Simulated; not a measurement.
## C (Diamond): band edges against volume

How do the gap and the masses of C (Diamond) follow its volume? The cell was relaxed beforehand at this level; its volume lies 0.5 % under that of the starting entry.

Main program and level: unnamed code; DFT r2SCAN, scalar-relativistic, plane waves, PAW; PAW set soft_1.

## 1. The structure

The structure is cubic, space group Fd-3m (No. 227). Conventional cell: a = 3.560 Å, b = 3.560 Å, c = 3.560 Å, α = 90.00°, β = 90.00°, γ = 90.00°. Nearest to C lie 4 C at 1.54 Å.

## 2. Tight relaxation

The runs that follow take small differences, which need a base closer to rest than an ordinary relaxation gives.

Input file input.yaml:

```yaml
crystal:
  lattice:
    - [0.0, 1.7801444823, 1.7801444823]
    - [1.7801444823, 0.0, 1.7801444823]
    - [1.7801444823, 1.7801444823, 0.0]
  atoms:
    - { symbol: C, position: [0.5, 0.5, 0.5] }
    - { symbol: C, position: [0.75, 0.75, 0.75] }
kpoints:
  mp_grid: { grid: [8, 8, 8] }
hamiltonian:
  xc: r2scan
  pseudopotentials: { kind: paw, paw: { folder: soft_1 } }
scf:
  occupations: { method: fixed }
output:
  forces: true
  stress: true
  eigenvalues: true
relax:
  adjacent_minimum: "off"
  f_tol: 0.001
  max_steps: 60
  cell: { stress_tol: 0.01 }
```

On the command line:

```console
> dft run input.yaml --threads 4 --pin off --max-ram 9216MiB --backend cpu --events-out ev --progress --plain --runs-dir out
```

Numbers of over 12 decimals in the logs are rounded to 6 here.

Output:

```text
Engine: dft, aarch64-unknown-linux-gnu
Pseudopotentials: kind: paw
Pseudopotential: C, paw, valence charge 4, recommended cutoff 500 eV (meta_gga), soft_1/C.paw
Functional definition: r2SCAN
  parameter k0 = 0.174
  parameter k1 = 0.065
  parameter a1 = 4.9479
  exchange = r2scan_x(k0 = k0, k1 = k1, a1 = a1)
  correlation = r2scan_c
Crystal: 2 atoms, lattice volume = 11.282 Å³
[...]
--- Relaxed structure (1 steps of the walk, 1 accepted, 1 SCFs on fresh bases) ---
  F+E_penalty+E_count = -503.10610069 eV   max|allowed force component| = 9.252e-18 eV/Å   (the final SCF, on the basis selected at the relaxed cell)
  cell:  # Å, volume = 11.2823 Å³
    - [0.0, 1.7801444823, 1.7801444823]
    - [1.7801444823, 0.0, 1.7801444823]
    - [1.7801444823, 1.7801444823, 0.0]
  atoms:
    - { symbol: C, position: [0.500000, 0.500000, 0.500000] }
    - { symbol: C, position: [0.75, 0.75, 0.75] }
[key lines of the parts left out:]
SCF converged after 4 iterations
Free energy (F): -503.106101 eV
Fermi energy:    13.418162 eV
P = ⅓ Tr σ = 0.0031 GPa (0.031 kbar)
```

Run time: 0.56 s. Hardware: 4 threads of Arm Neoverse V2, shared host; peak memory 0.28 GiB; 1.5 s of CPU time.

Little changed from the start: no atom moved by 0.005 Å and no cell edge by 0.1 %.

A gap read on the k-mesh alone can miss the band edges.

This step gave:

```
free energy                         : -503.1061 eV
pressure                            : 0.003071 GPa
energy per atom                     : -251.5531 eV
volume per atom                     : 5.641 Å³/atom
VBM k                               : 0, 0, 0
CBM k                               : 0, 0.375, 0.375
gap on the ground-state mesh        : 4.365 eV
direct gap on the ground-state mesh : 5.893 eV
```

## 3. Cell, V/V0 = 1

A self-consistent run at this geometry gives its density, potential and energy.

The unstrained member of the series.

input.yaml, the sections that differ from step 2:

```yaml
scf:
  occupations: { method: gaussian, width: 0.02 }
# crystal, kpoints, hamiltonian, output: as in step 2
# relax: removed
```

Output:

```text
[...]
Crystal: 2 atoms, lattice volume = 11.282 Å³
Basis set: ecut = 500 eV, 283 PW (Γ), exchange–correlation on 80×80×80 points (64 copies of the dense FFT grid, shifted against one another)
Bands: 8, of which v1, the nominal top of the filled ones, is band 4 counted from 1 (3 counted from 0)
Symmetry: 48 space group operations
[...]
k-points: 29 of 512
[...]
Free energy (F): -503.106101 eV
[...]
Internal energy: -503.106101 eV  (E = F + TS)
E sigma→0 (E₀):  -503.106101 eV
Fermi energy:    15.600762 eV
[...]
--- Stress (GPa, compression-positive) ---
        0.003094       0.000000       0.000000
       -0.000000       0.003094      -0.000000
        0.000000      -0.000000       0.003094
  P = ⅓ Tr σ = 0.0031 GPa (0.031 kbar)
--- Band table (eV; the first three rows and the last of 29) ---
[...]
[key lines of the parts left out:]
SCF converged after 6 iterations
```

Wall time 0.34 s (4 threads); peak memory 0.26 GiB; 0.83 s of CPU time.

The pressure is 0.00 GPa.

The run ends at a pressure of 0.00 GPa.

## 4. Band edges, V/V0 = 1

Central differences along 13 directions give the curvature at each extremum. Two step lengths are used, which the caption names.

input.yaml, the sections that differ from step 3:

```yaml
scf:
  occupations: { method: gaussian, width: 0.01 }
  n_extra_bands: 8
output:
  eigenvalues: true
  eigenstates:
    kpoints:
      - [0.0, 0.361855119, 0.361855119]
      - [0.0, 0.364121669, 0.364121669]
      - [0.00226655, 0.361855119, 0.364121669]
      - [0.00226655, 0.364121669, 0.361855119]
      - [0.001602693, 0.363457812, 0.365060505]
      - [-0.001602693, 0.363457812, 0.361855119]
      - [0.001602693, 0.365060505, 0.363457812]
      - [-0.001602693, 0.361855119, 0.363457812]
      [... 98 more points cut here ...]
checkpoint:
  read: start.run
  write: ck
  compress: false
  write_wavefunctions: false
  write_every: 100000
# crystal, kpoints, hamiltonian: as in step 3
```

Output:

```text
[...]
Crystal: 2 atoms, lattice volume = 11.282 Å³
Basis set: ecut = 500 eV, 283 PW (Γ), exchange–correlation on 80×80×80 points (64 copies of the dense FFT grid, shifted against one another)
Bands: 12, of which v1, the nominal top of the filled ones, is band 4 counted from 1 (3 counted from 0)
Symmetry: 48 space group operations
[...]
k-points: 29 of 512
[...]
Fermi energy:    15.600783 eV
[...]
--- Band table (eV; the first three rows and the last of 29) ---
  k-point 0: bands = [-9.3372, 13.4182, 13.4182, 13.4182, 19.3114, 19.3114, 19.3114, 27.2753, ... 4 higher]
  k-point 1: bands = [-8.8844, 10.8322, 12.7210, 12.7210, 20.2291, 20.2291, 20.6755, 27.7325, ... 4 higher]
  k-point 2: bands = [-7.5407, 6.3991, 11.5549, 11.5549, 21.6578, 21.6578, 21.9517, 28.8934, ... 4 higher]
  k-point 28: bands = [0.5861, 0.5861, 4.6698, 4.6698, 24.7117, 24.7117, 26.3916, 26.3916, ... 4 higher]
[key lines of the parts left out:]
SCF converged after 2 iterations
Free energy (F): -503.106101 eV
```

Wall time 0.48 s (4 threads); peak memory 0.25 GiB; 1.3 s of CPU time.

Principal masses from central differences at 0.008 and 0.03 1/Å; none where several bands meet, where no mass tensor could be fitted or where the gap at the point is too small for a parabola. Band extrema:

```tsv
band	point	k1	k2	k3	valleys in the zone	degeneracy	E - E_VBM (eV)	direct gap there (eV)	m1 (m_e)	m2 (m_e)	m3 (m_e)	DOS mass of one valley (m_e)	conductivity mass (m_e)	non-parabolicity (1/eV)
conduction	Γ-X 0.72	0	0.3619	0.3619	6	1	4.36	10.32	0.275	0.275	1.56	0.491	0.379	-
valence	Γ	0	0	0	1	3	0	5.893	-	-	-	-	-	-
```

The gap is 4.360 eV.

## 5. Cell, V/V0 = 0.98

The volume is imposed; shape and ions relax where symmetry leaves them free.

The cell differs from the one that the last finished run ended in (a 2.518 → 2.501 Å, b 2.518 → 2.501 Å, c 2.518 → 2.501 Å).

input.yaml, the sections that differ from step 4:

```yaml
crystal:
  lattice:
    - [0.0, 1.7681968439, 1.7681968439]
    - [1.7681968439, 0.0, 1.7681968439]
    - [1.7681968439, 1.7681968439, 0.0]
  atoms:
    - { symbol: C, position: [0.5, 0.5, 0.5] }
    - { symbol: C, position: [0.75, 0.75, 0.75] }
scf:
  occupations: { method: gaussian, width: 0.02 }
output:
  forces: true
  stress: true
  eigenvalues: true
# kpoints, hamiltonian: as in step 4
# checkpoint: removed
```

Output:

```text
[...]
Crystal: 2 atoms, lattice volume = 11.057 Å³
Basis set: ecut = 500 eV, 283 PW (Γ), exchange–correlation on 80×80×80 points (64 copies of the dense FFT grid, shifted against one another)
Bands: 8, of which v1, the nominal top of the filled ones, is band 4 counted from 1 (3 counted from 0)
Symmetry: 48 space group operations
[...]
k-points: 29 of 512
[...]
Free energy (F): -503.099565 eV
[...]
Internal energy: -503.099565 eV  (E = F + TS)
E sigma→0 (E₀):  -503.099565 eV
Fermi energy:    15.995205 eV
[...]
--- Stress (GPa, compression-positive) ---
        9.433912      -0.000000      -0.000000
        0.000000       9.433912      -0.000000
       -0.000000       0.000000       9.433912
  P = ⅓ Tr σ = 9.4339 GPa (94.339 kbar)
--- Band table (eV; the first three rows and the last of 29) ---
[...]
[key lines of the parts left out:]
SCF converged after 6 iterations
```

Elapsed: 0.34 s, on 4 threads; peak memory 0.26 GiB; 0.82 s of CPU time.

The pressure is 9.43 GPa.

The run ends at a pressure of 9.43 GPa.

## 6. Band edges, V/V0 = 0.98

input.yaml, the sections that differ from step 5:

```yaml
scf:
  occupations: { method: gaussian, width: 0.01 }
  n_extra_bands: 8
output:
  eigenvalues: true
  eigenstates:
    kpoints:
      - [0.0, 0.362371176, 0.362371176]
      - [0.0, 0.364622514, 0.364622514]
      - [0.002251338, 0.362371176, 0.364622514]
      - [0.002251338, 0.364622514, 0.362371176]
      - [0.001591936, 0.363963113, 0.365555049]
      - [-0.001591936, 0.363963113, 0.362371176]
      - [0.001591936, 0.365555049, 0.363963113]
      - [-0.001591936, 0.362371176, 0.363963113]
      [... 98 more points cut here ...]
checkpoint:
  read: start.run
  write: ck
  compress: false
  write_wavefunctions: false
  write_every: 100000
# crystal, kpoints, hamiltonian: as in step 5
```

Output:

```text
[...]
Crystal: 2 atoms, lattice volume = 11.057 Å³
Basis set: ecut = 500 eV, 283 PW (Γ), exchange–correlation on 80×80×80 points (64 copies of the dense FFT grid, shifted against one another)
Bands: 12, of which v1, the nominal top of the filled ones, is band 4 counted from 1 (3 counted from 0)
Symmetry: 48 space group operations
[...]
k-points: 29 of 512
[...]
Fermi energy:    15.995226 eV
[...]
--- Band table (eV; the first three rows and the last of 29) ---
  k-point 0: bands = [-9.2484, 13.7890, 13.7890, 13.7890, 19.7396, 19.7396, 19.7396, 28.1312, ... 4 higher]
  k-point 1: bands = [-8.7894, 11.1640, 13.0767, 13.0767, 20.6769, 20.6769, 21.1549, 28.5523, ... 4 higher]
  k-point 2: bands = [-7.4265, 6.6699, 11.8890, 11.8890, 22.1270, 22.1270, 22.5215, 29.6108, ... 4 higher]
  k-point 28: bands = [0.8414, 0.8414, 4.8591, 4.8591, 25.1798, 25.1798, 27.0334, 27.0334, ... 4 higher]
[key lines of the parts left out:]
SCF converged after 2 iterations
Free energy (F): -503.099565 eV
```

Run time: 0.47 s. Hardware: 4 threads; peak memory 0.25 GiB.

Principal masses from central differences at 0.008 and 0.03 1/Å; none where several bands meet, where no mass tensor could be fitted or where the gap at the point is too small for a parabola. Band extrema:

```tsv
band	point	k1	k2	k3	valleys in the zone	degeneracy	E - E_VBM (eV)	direct gap there (eV)	m1 (m_e)	m2 (m_e)	m3 (m_e)	DOS mass of one valley (m_e)	conductivity mass (m_e)	non-parabolicity (1/eV)
conduction	Γ-X 0.72	0	0.3624	0.3624	6	1	4.408	10.49	0.275	0.275	1.57	0.491	0.379	-
valence	Γ	0	0	0	1	3	0	5.951	-	-	-	-	-	-
```

The gap is 4.408 eV, +48 meV against the first member of the series.

## 7. Cell, V/V0 = 1.02

The cell differs from the one that the last finished run ended in (a 2.501 → 2.534 Å, b 2.501 → 2.534 Å, c 2.501 → 2.534 Å).

input.yaml, the sections that differ from step 6:

```yaml
crystal:
  lattice:
    - [0.0, 1.7919338622, 1.7919338622]
    - [1.7919338622, 0.0, 1.7919338622]
    - [1.7919338622, 1.7919338622, 0.0]
  atoms:
    - { symbol: C, position: [0.5, 0.5, 0.5] }
    - { symbol: C, position: [0.75, 0.75, 0.75] }
scf:
  occupations: { method: gaussian, width: 0.02 }
output:
  forces: true
  stress: true
  eigenvalues: true
# kpoints, hamiltonian: as in step 6
# checkpoint: removed
```

Output:

```text
[...]
Crystal: 2 atoms, lattice volume = 11.508 Å³
Basis set: ecut = 500 eV, 283 PW (Γ), exchange–correlation on 80×80×80 points (64 copies of the dense FFT grid, shifted against one another)
Bands: 8, of which v1, the nominal top of the filled ones, is band 4 counted from 1 (3 counted from 0)
Symmetry: 48 space group operations
[...]
k-points: 29 of 512
[...]
Free energy (F): -503.099958 eV
[...]
Internal energy: -503.099958 eV  (E = F + TS)
E sigma→0 (E₀):  -503.099958 eV
Fermi energy:    15.220019 eV
[...]
--- Stress (GPa, compression-positive) ---
       -8.586809       0.000000       0.000000
       -0.000000      -8.586809      -0.000000
        0.000000      -0.000000      -8.586809
  P = ⅓ Tr σ = -8.5868 GPa (-85.868 kbar)
--- Band table (eV; the first three rows and the last of 29) ---
[...]
[key lines of the parts left out:]
SCF converged after 6 iterations
```

Wall time 0.34 s (4 threads); peak memory 0.26 GiB; 0.83 s of CPU time.

The pressure is -8.59 GPa.

The run ends at a pressure of -8.59 GPa.

## 8. Band edges, V/V0 = 1.02

input.yaml, the sections that differ from step 7:

```yaml
scf:
  occupations: { method: gaussian, width: 0.01 }
  n_extra_bands: 8
output:
  eigenvalues: true
  eigenstates:
    kpoints:
      - [0.0, 0.361169864, 0.361169864]
      - [0.0, 0.363451425, 0.363451425]
      - [0.002281561, 0.361169864, 0.363451425]
      - [0.002281561, 0.363451425, 0.361169864]
      - [0.001613307, 0.362783171, 0.364396479]
      - [-0.001613307, 0.362783171, 0.361169864]
      - [0.001613307, 0.364396479, 0.362783171]
      - [-0.001613307, 0.361169864, 0.362783171]
      [... 98 more points cut here ...]
checkpoint:
  read: start.run
  write: ck
  compress: false
  write_wavefunctions: false
  write_every: 100000
# crystal, kpoints, hamiltonian: as in step 7
```

Output:

```text
[...]
Crystal: 2 atoms, lattice volume = 11.508 Å³
Basis set: ecut = 500 eV, 283 PW (Γ), exchange–correlation on 80×80×80 points (64 copies of the dense FFT grid, shifted against one another)
Bands: 12, of which v1, the nominal top of the filled ones, is band 4 counted from 1 (3 counted from 0)
Symmetry: 48 space group operations
[...]
k-points: 29 of 512
[...]
Fermi energy:    15.220041 eV
[...]
--- Band table (eV; the first three rows and the last of 29) ---
  k-point 0: bands = [-9.4223, 13.0604, 13.0604, 13.0604, 18.8975, 18.8975, 18.8975, 26.4482, ... 4 higher]
  k-point 1: bands = [-8.9756, 10.5116, 12.3778, 12.3778, 19.7964, 19.7964, 20.2119, 26.9399, ... 4 higher]
  k-point 2: bands = [-7.6507, 6.1374, 11.2326, 11.2326, 21.2041, 21.2041, 21.3995, 28.1979, ... 4 higher]
  k-point 28: bands = [0.3399, 0.3399, 4.4868, 4.4868, 24.2584, 24.2584, 25.7715, 25.7715, ... 4 higher]
[key lines of the parts left out:]
SCF converged after 2 iterations
Free energy (F): -503.099958 eV
```

It took 0.48 s on 4 threads; peak memory 0.24 GiB.

Principal masses from central differences at 0.008 and 0.03 1/Å; none where several bands meet, where no mass tensor could be fitted or where the gap at the point is too small for a parabola. Band extrema:

```tsv
band	point	k1	k2	k3	valleys in the zone	degeneracy	E - E_VBM (eV)	direct gap there (eV)	m1 (m_e)	m2 (m_e)	m3 (m_e)	DOS mass of one valley (m_e)	conductivity mass (m_e)	non-parabolicity (1/eV)
conduction	Γ-X 0.72	0	0.3612	0.3612	6	1	4.314	10.16	0.276	0.276	1.55	0.49	0.38	-
valence	Γ	0	0	0	1	3	0	5.837	-	-	-	-	-	-
```

The gap is 4.314 eV, -46 meV against the first member of the series.

## 9. Cell, V/V0 = 0.96

The cell differs from the one that the last finished run ended in (a 2.534 → 2.483 Å, b 2.534 → 2.483 Å, c 2.534 → 2.483 Å).

input.yaml, the sections that differ from step 8:

```yaml
crystal:
  lattice:
    - [0.0, 1.7560855265, 1.7560855265]
    - [1.7560855265, 0.0, 1.7560855265]
    - [1.7560855265, 1.7560855265, 0.0]
  atoms:
    - { symbol: C, position: [0.5, 0.5, 0.5] }
    - { symbol: C, position: [0.75, 0.75, 0.75] }
scf:
  occupations: { method: gaussian, width: 0.02 }
output:
  forces: true
  stress: true
  eigenvalues: true
# kpoints, hamiltonian: as in step 8
# checkpoint: removed
```

Output:

```text
[...]
Crystal: 2 atoms, lattice volume = 10.831 Å³
Basis set: ecut = 500 eV, 283 PW (Γ), exchange–correlation on 80×80×80 points (64 copies of the dense FFT grid, shifted against one another)
Bands: 8, of which v1, the nominal top of the filled ones, is band 4 counted from 1 (3 counted from 0)
Symmetry: 48 space group operations
[...]
k-points: 29 of 512
[...]
Free energy (F): -503.079088 eV
[...]
Internal energy: -503.079088 eV  (E = F + TS)
E sigma→0 (E₀):  -503.079088 eV
Fermi energy:    16.404161 eV
[...]
--- Stress (GPa, compression-positive) ---
       19.791594      -0.000000       0.000000
        0.000000      19.791594       0.000000
        0.000000      -0.000000      19.791594
  P = ⅓ Tr σ = 19.7916 GPa (197.916 kbar)
--- Band table (eV; the first three rows and the last of 29) ---
[...]
[key lines of the parts left out:]
SCF converged after 6 iterations
```

Elapsed: 0.33 s, on 4 threads; peak memory 0.26 GiB; 0.82 s of CPU time.

The pressure is 19.79 GPa.

The run ends at a pressure of 19.79 GPa.

## 10. Band edges, V/V0 = 0.96

input.yaml, the sections that differ from step 9:

```yaml
scf:
  occupations: { method: gaussian, width: 0.01 }
  n_extra_bands: 8
output:
  eigenvalues: true
  eigenstates:
    kpoints:
      - [0.0, 0.363042208, 0.363042208]
      - [0.0, 0.365278125, 0.365278125]
      - [0.002235918, 0.363042208, 0.365278125]
      - [0.002235918, 0.365278125, 0.363042208]
      - [0.001581032, 0.36462324, 0.366204273]
      - [-0.001581032, 0.36462324, 0.363042208]
      - [0.001581032, 0.366204273, 0.36462324]
      - [-0.001581032, 0.363042208, 0.36462324]
      [... 98 more points cut here ...]
checkpoint:
  read: start.run
  write: ck
  compress: false
  write_wavefunctions: false
  write_every: 100000
# crystal, kpoints, hamiltonian: as in step 9
```

Output:

```text
[...]
Crystal: 2 atoms, lattice volume = 10.831 Å³
Basis set: ecut = 500 eV, 283 PW (Γ), exchange–correlation on 80×80×80 points (64 copies of the dense FFT grid, shifted against one another)
Bands: 12, of which v1, the nominal top of the filled ones, is band 4 counted from 1 (3 counted from 0)
Symmetry: 48 space group operations
[...]
k-points: 29 of 512
[...]
Fermi energy:    16.404181 eV
[...]
--- Band table (eV; the first three rows and the last of 29) ---
  k-point 0: bands = [-9.1558, 14.1735, 14.1735, 14.1735, 20.1828, 20.1828, 20.1828, 29.0173, ... 4 higher]
  k-point 1: bands = [-8.6903, 11.5077, 13.4457, 13.4457, 21.1404, 21.1404, 21.6510, 29.4002, ... 4 higher]
  k-point 2: bands = [-7.3077, 6.9505, 12.2355, 12.2355, 22.6126, 22.6126, 23.1099, 30.3505, ... 4 higher]
  k-point 28: bands = [1.1064, 1.1064, 5.0553, 5.0553, 25.6635, 25.6635, 27.6981, 27.6981, ... 4 higher]
[key lines of the parts left out:]
SCF converged after 2 iterations
Free energy (F): -503.079088 eV
```

Wall time 0.46 s (4 threads); peak memory 0.25 GiB.

Principal masses from central differences at 0.008 and 0.03 1/Å; none where several bands meet, where no mass tensor could be fitted or where the gap at the point is too small for a parabola. Band extrema:

```tsv
band	point	k1	k2	k3	valleys in the zone	degeneracy	E - E_VBM (eV)	direct gap there (eV)	m1 (m_e)	m2 (m_e)	m3 (m_e)	DOS mass of one valley (m_e)	conductivity mass (m_e)	non-parabolicity (1/eV)
conduction	Γ-X 0.73	0	0.363	0.363	6	1	4.457	10.67	0.275	0.275	1.59	0.493	0.379	-
valence	Γ	0	0	0	1	3	0	6.009	-	-	-	-	-	-
```

The gap is 4.457 eV, +97 meV against the first member of the series.

(Part 1 of 3 ends here.)

[Launcher and loader lines and one remark on files are left out of these logs.]

[Logs are printed without paths, hosts, clocks, repeated set-up lines and the standing remarks that a program may print on its own settings, such as how far it seeks lower states.]

[Hosts, paths, dates, database ids (printed as entryN), source tags and the programs' standing remarks are cut or masked in the printed files.]
